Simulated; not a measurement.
**The vacancy V_F in LiF (Fm-3m) at charge 0**

Wanted: the geometry of V_F at charge 0 in LiF (Fm-3m), and the states that it brings. We take a cell of 64 host atoms with 1 F taken out.

Program: an electronic-structure code. Level of theory: plane-wave PAW DFT, PBEsol; relaxation and single points of a defect supercell. Results are calculated unless marked as measured.

**1. The starting structure**

The cell holds 63 atoms: 32 Li and 31 F. Its edges and angles: a = 8.013 Å, b = 8.013 Å, c = 8.013 Å, α = 90.0°, β = 90.0°, γ = 90.0°. It derives from LiF (space group Fm-3m). Nearest the centre at fractional (0.250, 0.500, 0.500): Li12 at 2.00 Å, Li27 at 2.00 Å, Li28 at 2.00 Å, Li19 at 2.00 Å, Li25 at 2.00 Å, Li56 at 2.00 Å, F14 at 2.83 Å, F8 at 2.83 Å.

The host's dielectric constants go in as inputs: 2.09 for the electrons alone, 9.46 with the ions, from a response run on this crystal (DFPT, PBEsol) at that run's own cell.

The cell's shortest repeat is 8.0 Å.

The run is spin-polarised, with the moment locked to 1 μB.

**2. Geometry, PBEsol**

Each atom starts 0.05 Å or so off its site in a random direction: a symmetric start keeps its symmetry, and would miss off-centre moves and Jahn–Teller distortions. Forces are taken at one point at (¼, ¼, ¼). The electron count is odd, so at least one spin is unpaired; this run locks the moment at 1 μB.

Input file q0_M1.relax/input.yaml:

```yaml
crystal:
  lattice:
    - [8.0131754, 0.0, 0.0]
    - [0.0, 8.0131754, 0.0]
    - [0.0, 0.0, 8.0131754]
  atoms:
    - { symbol: Li, position: [0.0, 0.0, 0.0] }
    - { symbol: Li, position: [0.0, 0.25, 0.25] }
    - { symbol: Li, position: [0.25, 0.0, 0.25] }
    - { symbol: Li, position: [0.25, 0.25, 0.0] }
    - { symbol: F, position: [0.0, 0.0, 0.25] }
    - { symbol: F, position: [0.0, 0.25, 0.0] }
    - { symbol: F, position: [0.25, 0.0, 0.0] }
    - { symbol: F, position: [0.25, 0.25, 0.25] }
    - { symbol: Li, position: [0.0, 0.0, 0.5] }
    - { symbol: Li, position: [0.0, 0.25, 0.75] }
    - { symbol: Li, position: [0.25, 0.0, 0.75] }
    - { symbol: Li, position: [0.25, 0.25, 0.5] }
    - { symbol: F, position: [0.0, 0.0, 0.75] }
    - { symbol: F, position: [0.0, 0.25, 0.5] }
    - { symbol: F, position: [0.25, 0.0, 0.5] }
    - { symbol: F, position: [0.25, 0.25, 0.75] }
    - { symbol: Li, position: [0.0, 0.5, 0.0] }
    - { symbol: Li, position: [0.0, 0.75, 0.25] }
    - { symbol: Li, position: [0.25, 0.5, 0.25] }
    - { symbol: Li, position: [0.25, 0.75, 0.0] }
    - { symbol: F, position: [0.0, 0.5, 0.25] }
    - { symbol: F, position: [0.0, 0.75, 0.0] }
    - { symbol: F, position: [0.25, 0.5, 0.0] }
    - { symbol: F, position: [0.25, 0.75, 0.25] }
    - { symbol: Li, position: [0.0, 0.5, 0.5] }
    - { symbol: Li, position: [0.0, 0.75, 0.75] }
    - { symbol: Li, position: [0.25, 0.5, 0.75] }
    - { symbol: Li, position: [0.25, 0.75, 0.5] }
    - { symbol: F, position: [0.0, 0.5, 0.75] }
    - { symbol: F, position: [0.0, 0.75, 0.5] }
    - { symbol: F, position: [0.25, 0.75, 0.75] }
    - { symbol: Li, position: [0.5, 0.0, 0.0] }
    - { symbol: Li, position: [0.5, 0.25, 0.25] }
    - { symbol: Li, position: [0.75, 0.0, 0.25] }
    - { symbol: Li, position: [0.75, 0.25, 0.0] }
    - { symbol: F, position: [0.5, 0.0, 0.25] }
    - { symbol: F, position: [0.5, 0.25, 0.0] }
    - { symbol: F, position: [0.75, 0.0, 0.0] }
    - { symbol: F, position: [0.75, 0.25, 0.25] }
    - { symbol: Li, position: [0.5, 0.0, 0.5] }
    - { symbol: Li, position: [0.5, 0.25, 0.75] }
    - { symbol: Li, position: [0.75, 0.0, 0.75] }
    - { symbol: Li, position: [0.75, 0.25, 0.5] }
    - { symbol: F, position: [0.5, 0.0, 0.75] }
    - { symbol: F, position: [0.5, 0.25, 0.5] }
    - { symbol: F, position: [0.75, 0.0, 0.5] }
    - { symbol: F, position: [0.75, 0.25, 0.75] }
    - { symbol: Li, position: [0.5, 0.5, 0.0] }
    - { symbol: Li, position: [0.5, 0.75, 0.25] }
    - { symbol: Li, position: [0.75, 0.5, 0.25] }
    - { symbol: Li, position: [0.75, 0.75, 0.0] }
    - { symbol: F, position: [0.5, 0.5, 0.25] }
    - { symbol: F, position: [0.5, 0.75, 0.0] }
    - { symbol: F, position: [0.75, 0.5, 0.0] }
    - { symbol: F, position: [0.75, 0.75, 0.25] }
    - { symbol: Li, position: [0.5, 0.5, 0.5] }
    - { symbol: Li, position: [0.5, 0.75, 0.75] }
    - { symbol: Li, position: [0.75, 0.5, 0.75] }
    - { symbol: Li, position: [0.75, 0.75, 0.5] }
    - { symbol: F, position: [0.5, 0.5, 0.75] }
    - { symbol: F, position: [0.5, 0.75, 0.5] }
    - { symbol: F, position: [0.75, 0.5, 0.5] }
    - { symbol: F, position: [0.75, 0.75, 0.75] }
  host:
    repeats: [2, 2, 2]
    atoms:
      - { symbol: Li, position: [0.0, 0.0, 0.0] }
      - { symbol: Li, position: [0.0, 0.5, 0.5] }
      # ... 6 more atoms of the perfect host
basis:
  ecutwfc: 420
  xc_grid: 2
hamiltonian:
  xc: pbesol
  pseudopotentials: { kind: paw, paw: { folder: soft_1 }, xc_functional: pbe }
kpoints:
  mp_grid: { grid: [1, 1, 1], shift: [0.25, 0.25, 0.25] }
magnetization:
  spin_polarized: true
  initial_magnetization: 1
  spin_locking: { lock_magnetization: hard }
scf:
  occupations: { method: fixed }
  max_iter: 60
output:
  forces: true
  charged_corrections:
    epsilon: 2.09
    static_epsilon: 9.46
    defect_position: [0.25, 0.5, 0.5]
relax:
  f_tol: 0.02
  max_steps: 80
  random_displacement: { amplitude: 0.05, seed: 1545 }
checkpoint:
  write: "../q0_M1.relax.run"
  compress: false
  write_wavefunctions: true
  write_every: 100000
```

Started as:

```
dft run input.yaml --threads 4 --pin off --max-ram 7536MiB --backend cpu --events-out ev --progress --plain --runs-dir out
```

Numbers of over 12 decimals in the logs are rounded to 6 here.

Log:

```text
[... repeated set-up lines and file paths are left out, and long positions are rounded to six places ...]
Engine: dft, x86_64-unknown-linux-gnu
Pseudopotentials: kind: paw
Pseudopotential: Li, paw, valence charge 3, recommended cutoff 420 eV (normal), soft_1/Li.paw
Pseudopotential: F, paw, valence charge 7, recommended cutoff 420 eV (normal), soft_1/F.paw
Functional definition: PBEsol
  exchange = pbesol_x
  correlation = pbesol_c
Crystal: 63 atoms, lattice volume = 514.534 Å³
Basis set: ecut = 420 eV, 10059 PW (Γ), exchange–correlation on 108×108×108 points (8 copies of the dense FFT grid, shifted against one another)
Bands: 220, of which v1, the nominal top of the filled ones, is band 157 counted from 1 (156 counted from 0)
Symmetry: 1 space group operations
k-points: 1
Non-local potential: Li, projectors of the file, l = 0: 3, l = 1: 2, l = 2: 1
Non-local potential: F, projectors of the file, l = 0: 2, l = 1: 2, l = 2: 1
PAW form: soft (Blöchl's): semilocal exchange-correlation on the pseudo side does not see the compensation charge
PAW frozen core: F, regenerated for the run's functional, and the local potential with it (the file was generated under x = pbe(κ = 0.804, μ = 0.219515), c = pbe(β = 0.066725))
PAW one-centre angular grid: Li, 110 points (default); XC on 64 Gauss nodes
PAW one-centre angular grid: F, 110 points (default); XC on 64 Gauss nodes
Initial density: superposition of atomic densities (chi_scale 0.1, normalization cell, long waves kept (reshape's long-wave potential 0.39 eV rms))
Starting moments: Σ|m| = 1 μB on 63 of 63 sites
Initial wavefunctions: pseudopotential atomic-orbital guess
Functional: x = pbesol(κ = 0.804, μ = 0.123457), c = pbesol(β = 0.046)
SCF iter   1: F=—  HF=-31402.732570 eV  |F-HF|=—  |Δ(HF+E_count)|=         —  Δρ=3.40e-2 (↑3.22e-2 ↓3.40e-2)  dr2=1.35e1  dr2_m=9.88e-2  M=1.000 μB ∫|m|=1.029 μB  β_m=0.30  ethr=3.10e-3  ⟨swp⟩=4.0  Hψ=1383  notcnv=0  defer=118
preconditioner: auto → Resta (q_TF=auto, 2.511 Å⁻¹)  ε∞=2.7  [insulator: Δε(μ)=4.139 eV  Ē_g=19.610 eV  n_scr=146 (ndim 8)  ℏωp=25.8 eV  f_vac=0.000  ε∞_Penn≈2.7]
spin=Collinear: Resta preconditioning applied to the charge; magnetization (m = ρ↑ − ρ↓) channel mixes plain (no charge-response kernel on spin).
SCF iter   2: F=—  HF=-31403.045960 eV  |F-HF|=—  |Δ(HF+E_count)|=   3.13e-1  Δρ=2.24e-2 (↑2.07e-2 ↓2.24e-2)  dr2=5.57e0  dr2_m=5.29e-2  M=1.000 μB ∫|m|=1.040 μB  β_m=0.53  ethr=3.10e-3  ⟨swp⟩=2.0  Hψ=464  notcnv=0  defer=119
SCF iter   3: F=—  HF=-31404.763180 eV  |F-HF|=—  |Δ(HF+E_count)|=    1.72e0  Δρ=7.05e-3 (↑6.71e-3 ↓7.05e-3)  dr2=6.73e-1  dr2_m=3.74e-3  M=1.000 μB ∫|m|=1.047 μB  β_m=0.61  ethr=1.78e-3  ⟨swp⟩=3.5  Hψ=489  notcnv=0  defer=119
SCF iter   4: F=—  HF=-31404.852834 eV  |F-HF|=—  |Δ(HF+E_count)|=   8.97e-2  Δρ=1.21e-3 (↑1.09e-3 ↓1.21e-3)  dr2=1.35e-2  dr2_m=3.13e-4  M=1.000 μB ∫|m|=1.019 μB  β_m=0.80  ethr=2.15e-4  ⟨swp⟩=4.0  Hψ=784  notcnv=0  defer=119
SCF iter   5: F=—  HF=-31404.886106 eV  |F-HF|=—  |Δ(HF+E_count)|=   3.33e-2  Δρ=3.81e-4 (↑3.77e-4 ↓3.81e-4)  dr2=1.65e-3  dr2_m=4.86e-6  M=1.000 μB ∫|m|=1.011 μB  β_m=0.71  ethr=4.31e-6  ⟨swp⟩=3.5  Hψ=691  notcnv=0  defer=123
SCF iter   6: F=—  HF=-31404.886264 eV  |F-HF|=—  |Δ(HF+E_count)|=   1.58e-4  Δρ=1.01e-4 (↑1.01e-4 ↓9.87e-5)  dr2=1.18e-4  dr2_m=1.57e-6  M=1.000 μB ∫|m|=1.011 μB  β_m=0.69  ethr=5.26e-7  ⟨swp⟩=2.5  Hψ=656  notcnv=0  defer=123
SCF iter   7: F=—  HF=-31404.886262 eV  |F-HF|=—  |Δ(HF+E_count)|=   2.28e-6  Δρ=2.27e-5 (↑2.27e-5 ↓2.07e-5)  dr2=7.73e-6  dr2_m=2.33e-7  M=1.000 μB ∫|m|=1.011 μB  β_m=0.84  ethr=3.19e-9  ⟨swp⟩=2.0  Hψ=1282  notcnv=0
SCF iter   8: F=-31404.886267 eV  HF=-31404.886267 eV  |F-HF|=5.47e-7  |Δ(HF+E_count)|=   5.72e-6  Δρ=8.11e-6 (↑7.86e-6 ↓8.11e-6)  dr2=8.96e-7  dr2_m=3.99e-9  M=1.000 μB ∫|m|=1.011 μB  ethr=2.47e-9  ⟨swp⟩=3.0  Hψ=849  notcnv=0
SCF 1 converged in 8 iterations: F = -31404.886267 eV  dr2 = 8.96e-7
  greatest PAW one-centre occupation: 1.000 electrons in one spin orbital (limit 2), on the Li atom at site 1 (counted from 0), in its partial waves of l = 0
relax step   1: F+E_penalty+E_count = -31404.88626680 eV  Δ(F+E_penalty+E_count) = +0.000e0 eV  max|allowed force component| = 4.392e-1 eV/Å  Δτ_max = 0.0000 Å  (8 SCF iters, dr2 threshold 1.00e-5 eV, accepted)
[... the SCF cycles and remarks between the steps are left out from here to the last step ...]
relax step   2: F+E_penalty+E_count = -31405.14564740 eV  Δ(F+E_penalty+E_count) = -2.594e-1 eV  max|allowed force component| = 2.669e-1 eV/Å  Δτ_max = 0.0456 Å  (5 SCF iters, dr2 threshold 1.21e-5 eV, accepted)
relax step   3: F+E_penalty+E_count = -31405.31255359 eV  Δ(F+E_penalty+E_count) = -1.669e-1 eV  max|allowed force component| = 1.374e-2 eV/Å  Δτ_max = 0.0617 Å  (6 SCF iters, dr2 threshold 4.45e-6 eV, accepted)
iter 1 solved again at ethr=3.61e-10 eV; its pass at ethr=3.10e-3 eV (dr2=1.13e-6 eV) is discarded
SCF iter   1: F=—  HF=-31405.312554 eV  |F-HF|=—  |Δ(HF+E_count)|=         —  Δρ=9.42e-6 (↑9.18e-6 ↓9.42e-6)  dr2=1.13e-6  dr2_m=3.04e-9  M=1.000 μB ∫|m|=1.011 μB  β_m=0.30  ethr=3.61e-10  ⟨swp⟩=1.0  Hψ=1057  notcnv=0  defer=110
SCF iter   2: F=—  HF=-31405.312554 eV  |F-HF|=—  |Δ(HF+E_count)|=   9.69e-8  Δρ=4.49e-6 (↑4.27e-6 ↓4.49e-6)  dr2=3.30e-7  dr2_m=1.85e-9  M=1.000 μB ∫|m|=1.011 μB  β_m=0.43  ethr=3.61e-10  ⟨swp⟩=2.0  Hψ=455  notcnv=0  defer=110
iter 3 did not close the SCF: its close was put off for a magnetic moment that had not settled (scf_convergence_deferred on its scf_iter line)
SCF iter   3: F=-31405.312554 eV  HF=-31405.312554 eV  |F-HF|=3.08e-8  |Δ(HF+E_count)|=   8.44e-8  Δρ=1.96e-6 (↑1.88e-6 ↓1.96e-6)  dr2=8.36e-8  dr2_m=5.60e-10  M=1.000 μB ∫|m|=1.011 μB  β_m=0.71  ethr=3.19e-11  ⟨swp⟩=3.0  Hψ=948  notcnv=0
SCF iter   4: F=-31405.312554 eV  HF=-31405.312554 eV  |F-HF|=1.14e-9  |Δ(HF+E_count)|=   4.35e-8  Δρ=3.77e-7 (↑3.74e-7 ↓3.77e-7)  dr2=1.80e-9  dr2_m=7.45e-12  M=1.000 μB ∫|m|=1.011 μB  ethr=2.67e-11  ⟨swp⟩=1.0  Hψ=965  notcnv=0
SCF 4 converged in 4 iterations: F = -31405.312554 eV  dr2 = 1.80e-9
relax step   4: F+E_penalty+E_count = -31405.31255409 eV  Δ(F+E_penalty+E_count) = -4.948e-7 eV  max|allowed force component| = 1.364e-2 eV/Å  Δτ_max = 0.0000 Å  (4 SCF iters, accepted)
NSCF: frozen V_eff on 1 k-points
the search or the solves at the SCF's close seem to have found levels that the self-consistency loop had missed (the run counts 2). By its estimate they hold under 1e-12 electrons; where the run keeps them, the occupations were computed again with them
SCF converged after 4 iterations
Magnetization: 1.0000 μB (157.0000 up, 156.0000 down)
Absolute magnetization: 1.0106 μB (∫|ρ↑−ρ↓|, with the PAW one-centre terms)
Spin contamination: 0.0009 ħ² per cell (⟨S²⟩ above its minimum at these occupations)
Per-site moments (μB) at R_I (Å): [(2.216253621984839e-5, 0.825053), (0.000147988, 0.825200), (0.000308681, 0.822372), [... 60 left out ...]
Free energy (F): -31405.312554 eV
Harris-Foulkes:  -31405.312554 eV  (|F-HF|=1.14e-9)
Internal energy: -31405.312554 eV  (E = F + TS)
E sigma→0 (E₀):  -31405.312554 eV
Fermi energy:    6.801130 (↑ 6.801130, ↓ 0.780367) eV
--- Per-component energies (eV) ---
  E_band       = -3730.119326
  E_kinetic    = 6703.115112
  E_local      = -20775.972247  (includes V_loc(G=0)·N_el)
  E_nonlocal   = 2092.987642
  E_hartree    = 7243.225143
  E_xc         = -2670.322471
  E_vxc        = -3449.795350  (∫ρ·V_xc dr)
  E_paw        = -6870.582240  (= ΣΔE_a)
  E_vpaw       = -2786.935644  (= ΣTr[D̂ρ^β])
  E_aug_tail   = 0.030714  (compensation charges beyond the density's cutoff)
  E_ewald      = -17129.109930
  E_core_change = 1.315723  (= ΣΔE_core)
  E_smearing   = -0.000000  (= −TS)
  E_closure    = 0.000000  (closes the sum)
  Σ components = -31405.312554   (vs F -31405.312554, Δ=0.00e0)
--- Forces (eV/Å), atoms counted from 1 ---
  atom   1  Li    -0.00019377     0.00483700    -0.00327025
  atom   2  Li     0.00215712     0.00256192     0.00655923
  [... 5 atoms left out ...]
  atom   8  F     -0.00029683    -0.00164605    -0.00883929
  [... 3 atoms left out ...]
  atom  12  Li    -0.00154362     0.00250345    -0.00369836
  [... 1 atom left out ...]
  atom  14  F      0.00049911     0.00315069    -0.00180511
  [... 4 atoms left out ...]
  atom  19  Li    -0.00157118    -0.00376500     0.00155467
  [... 4 atoms left out ...]
  atom  24  F      0.00509271    -0.00109604    -0.00120283
  atom  25  Li    -0.01347481    -0.00845112    -0.00563133
  [... 1 atom left out ...]
  atom  27  Li     0.00160307     0.00649938     0.01364040
  atom  28  Li     0.00598888     0.00943510    -0.00556178
  [... 2 atoms left out ...]
  atom  31  F     -0.00238957    -0.00630669     0.00283690
  [... 24 atoms left out ...]
  atom  56  Li     0.00312069     0.00109634    -0.00441156
  [... 7 atoms left out ...]
  max |Σ_I F_I| component: 9.54e-5 eV/Å
--- Band table (eV) ---
  k-point 0 ↑: bands = ["-39.3217", "-39.3020", "-39.3015", "-39.2956", [... 212 left out ...] "18.1190", "18.7768", "18.7800", "18.8908"]
  k-point 0 ↓: bands = ["-39.3195", "-39.3003", "-39.2996", "-39.2929", [... 212 left out ...] "18.3380", "18.8289", "18.8319", "18.9106"]
--- Relaxed structure (4 steps of the walk, 4 accepted, 0 SCFs on fresh bases) ---
  F+E_penalty+E_count = -31405.31255409 eV   max|allowed force component| = 1.364e-2 eV/Å
  atoms:
    - { symbol: Li, position: [-0.000204, 0.000113, 0.000275] }
    - { symbol: Li, position: [0.000375, 0.250476, 0.250158] }
    [... 5 atoms left out ...]
    - { symbol: F, position: [0.250180, 0.249223, 0.249305] }
    [... 3 atoms left out ...]
    - { symbol: Li, position: [0.250153, 0.244652, 0.500111] }
    [... 1 atom left out ...]
    - { symbol: F, position: [-0.000822, 0.249172, 0.500207] }
    [... 4 atoms left out ...]
    - { symbol: Li, position: [0.250094, 0.500297, 0.244439] }
    [... 4 atoms left out ...]
    - { symbol: F, position: [0.249818, 0.751416, 0.248995] }
    - { symbol: Li, position: [-0.004905, 0.500460, 0.500269] }
    [... 1 atom left out ...]
    - { symbol: Li, position: [0.250226, 0.499907, 0.755188] }
    - { symbol: Li, position: [0.250031, 0.755464, 0.500289] }
    [... 2 atoms left out ...]
    - { symbol: F, position: [0.250183, 0.751483, 0.751110] }
    [... 24 atoms left out ...]
    - { symbol: Li, position: [0.505665, 0.500310, 0.500492] }
    [... 7 atoms left out ...]
```

Run time: 31 s. Hardware: 4 threads of AMD EPYC 7B13 (Zen 3), shared host; peak memory 1.5 GiB; 1.9 min of CPU time.

Step by step:

| step | energy less that of the first step (eV) | largest force component (eV/Å) |
| --- | --- | --- |
| 1 | 0.0000 | 0.4392 |
| 2 | -0.2594 | 0.2669 |
| 3 | -0.4263 | 0.0137 |
| 4 | -0.4263 | 0.0136 |

The atoms that moved most (Å, from the sites as typed, ahead of the random displacement, the mean shift of all atoms taken out):

| atom | dx | dy | dz | length |
| --- | --- | --- | --- | --- |
| Li19 | -0.001 | 0.000 | -0.046 | 0.046 |
| Li12 | 0.000 | -0.045 | 0.000 | 0.045 |
| Li56 | 0.044 | 0.000 | 0.003 | 0.044 |
| Li28 | -0.001 | 0.041 | 0.001 | 0.041 |
| Li27 | 0.000 | -0.003 | 0.041 | 0.041 |
| Li25 | -0.041 | 0.001 | 0.001 | 0.041 |
| F30 | -0.009 | 0.010 | -0.001 | 0.013 |
| F24 | -0.003 | 0.009 | -0.009 | 0.013 |

The largest force component ends at 0.0136 eV/Å, within the tolerance of 0.02 eV/Å. The energy fell by 0.43 eV, counted from the randomly displaced start.

Neighbours of the ideal centre at the end:

```
atom  distance (Å)
Li25         2.043
Li27         2.045
Li12         2.046
Li28         2.047
Li19         2.048
Li56         2.049
  F8         2.841
 F45         2.842
 F52         2.842
 F14         2.842
 F21         2.843
 F16         2.843
 F29         2.845
 F61         2.846
 F24         2.847
 F30         2.847
```

[end of part 1 of 2]

[Logs are printed without paths, hosts, clocks, repeated set-up lines and the standing remarks that a program may print on its own settings, such as how far it seeks lower states.]

[Hosts, paths, dates, database ids (printed as entryN), source tags and the programs' standing remarks are cut or masked in the printed files.]

[A defect's name tells the site on which it was built; relaxed atoms can leave that site.]

[For some hosts the program warned that the k-mesh of the response run may be too coarse for force constants and the static dielectric constant; such warnings are not shown here.]
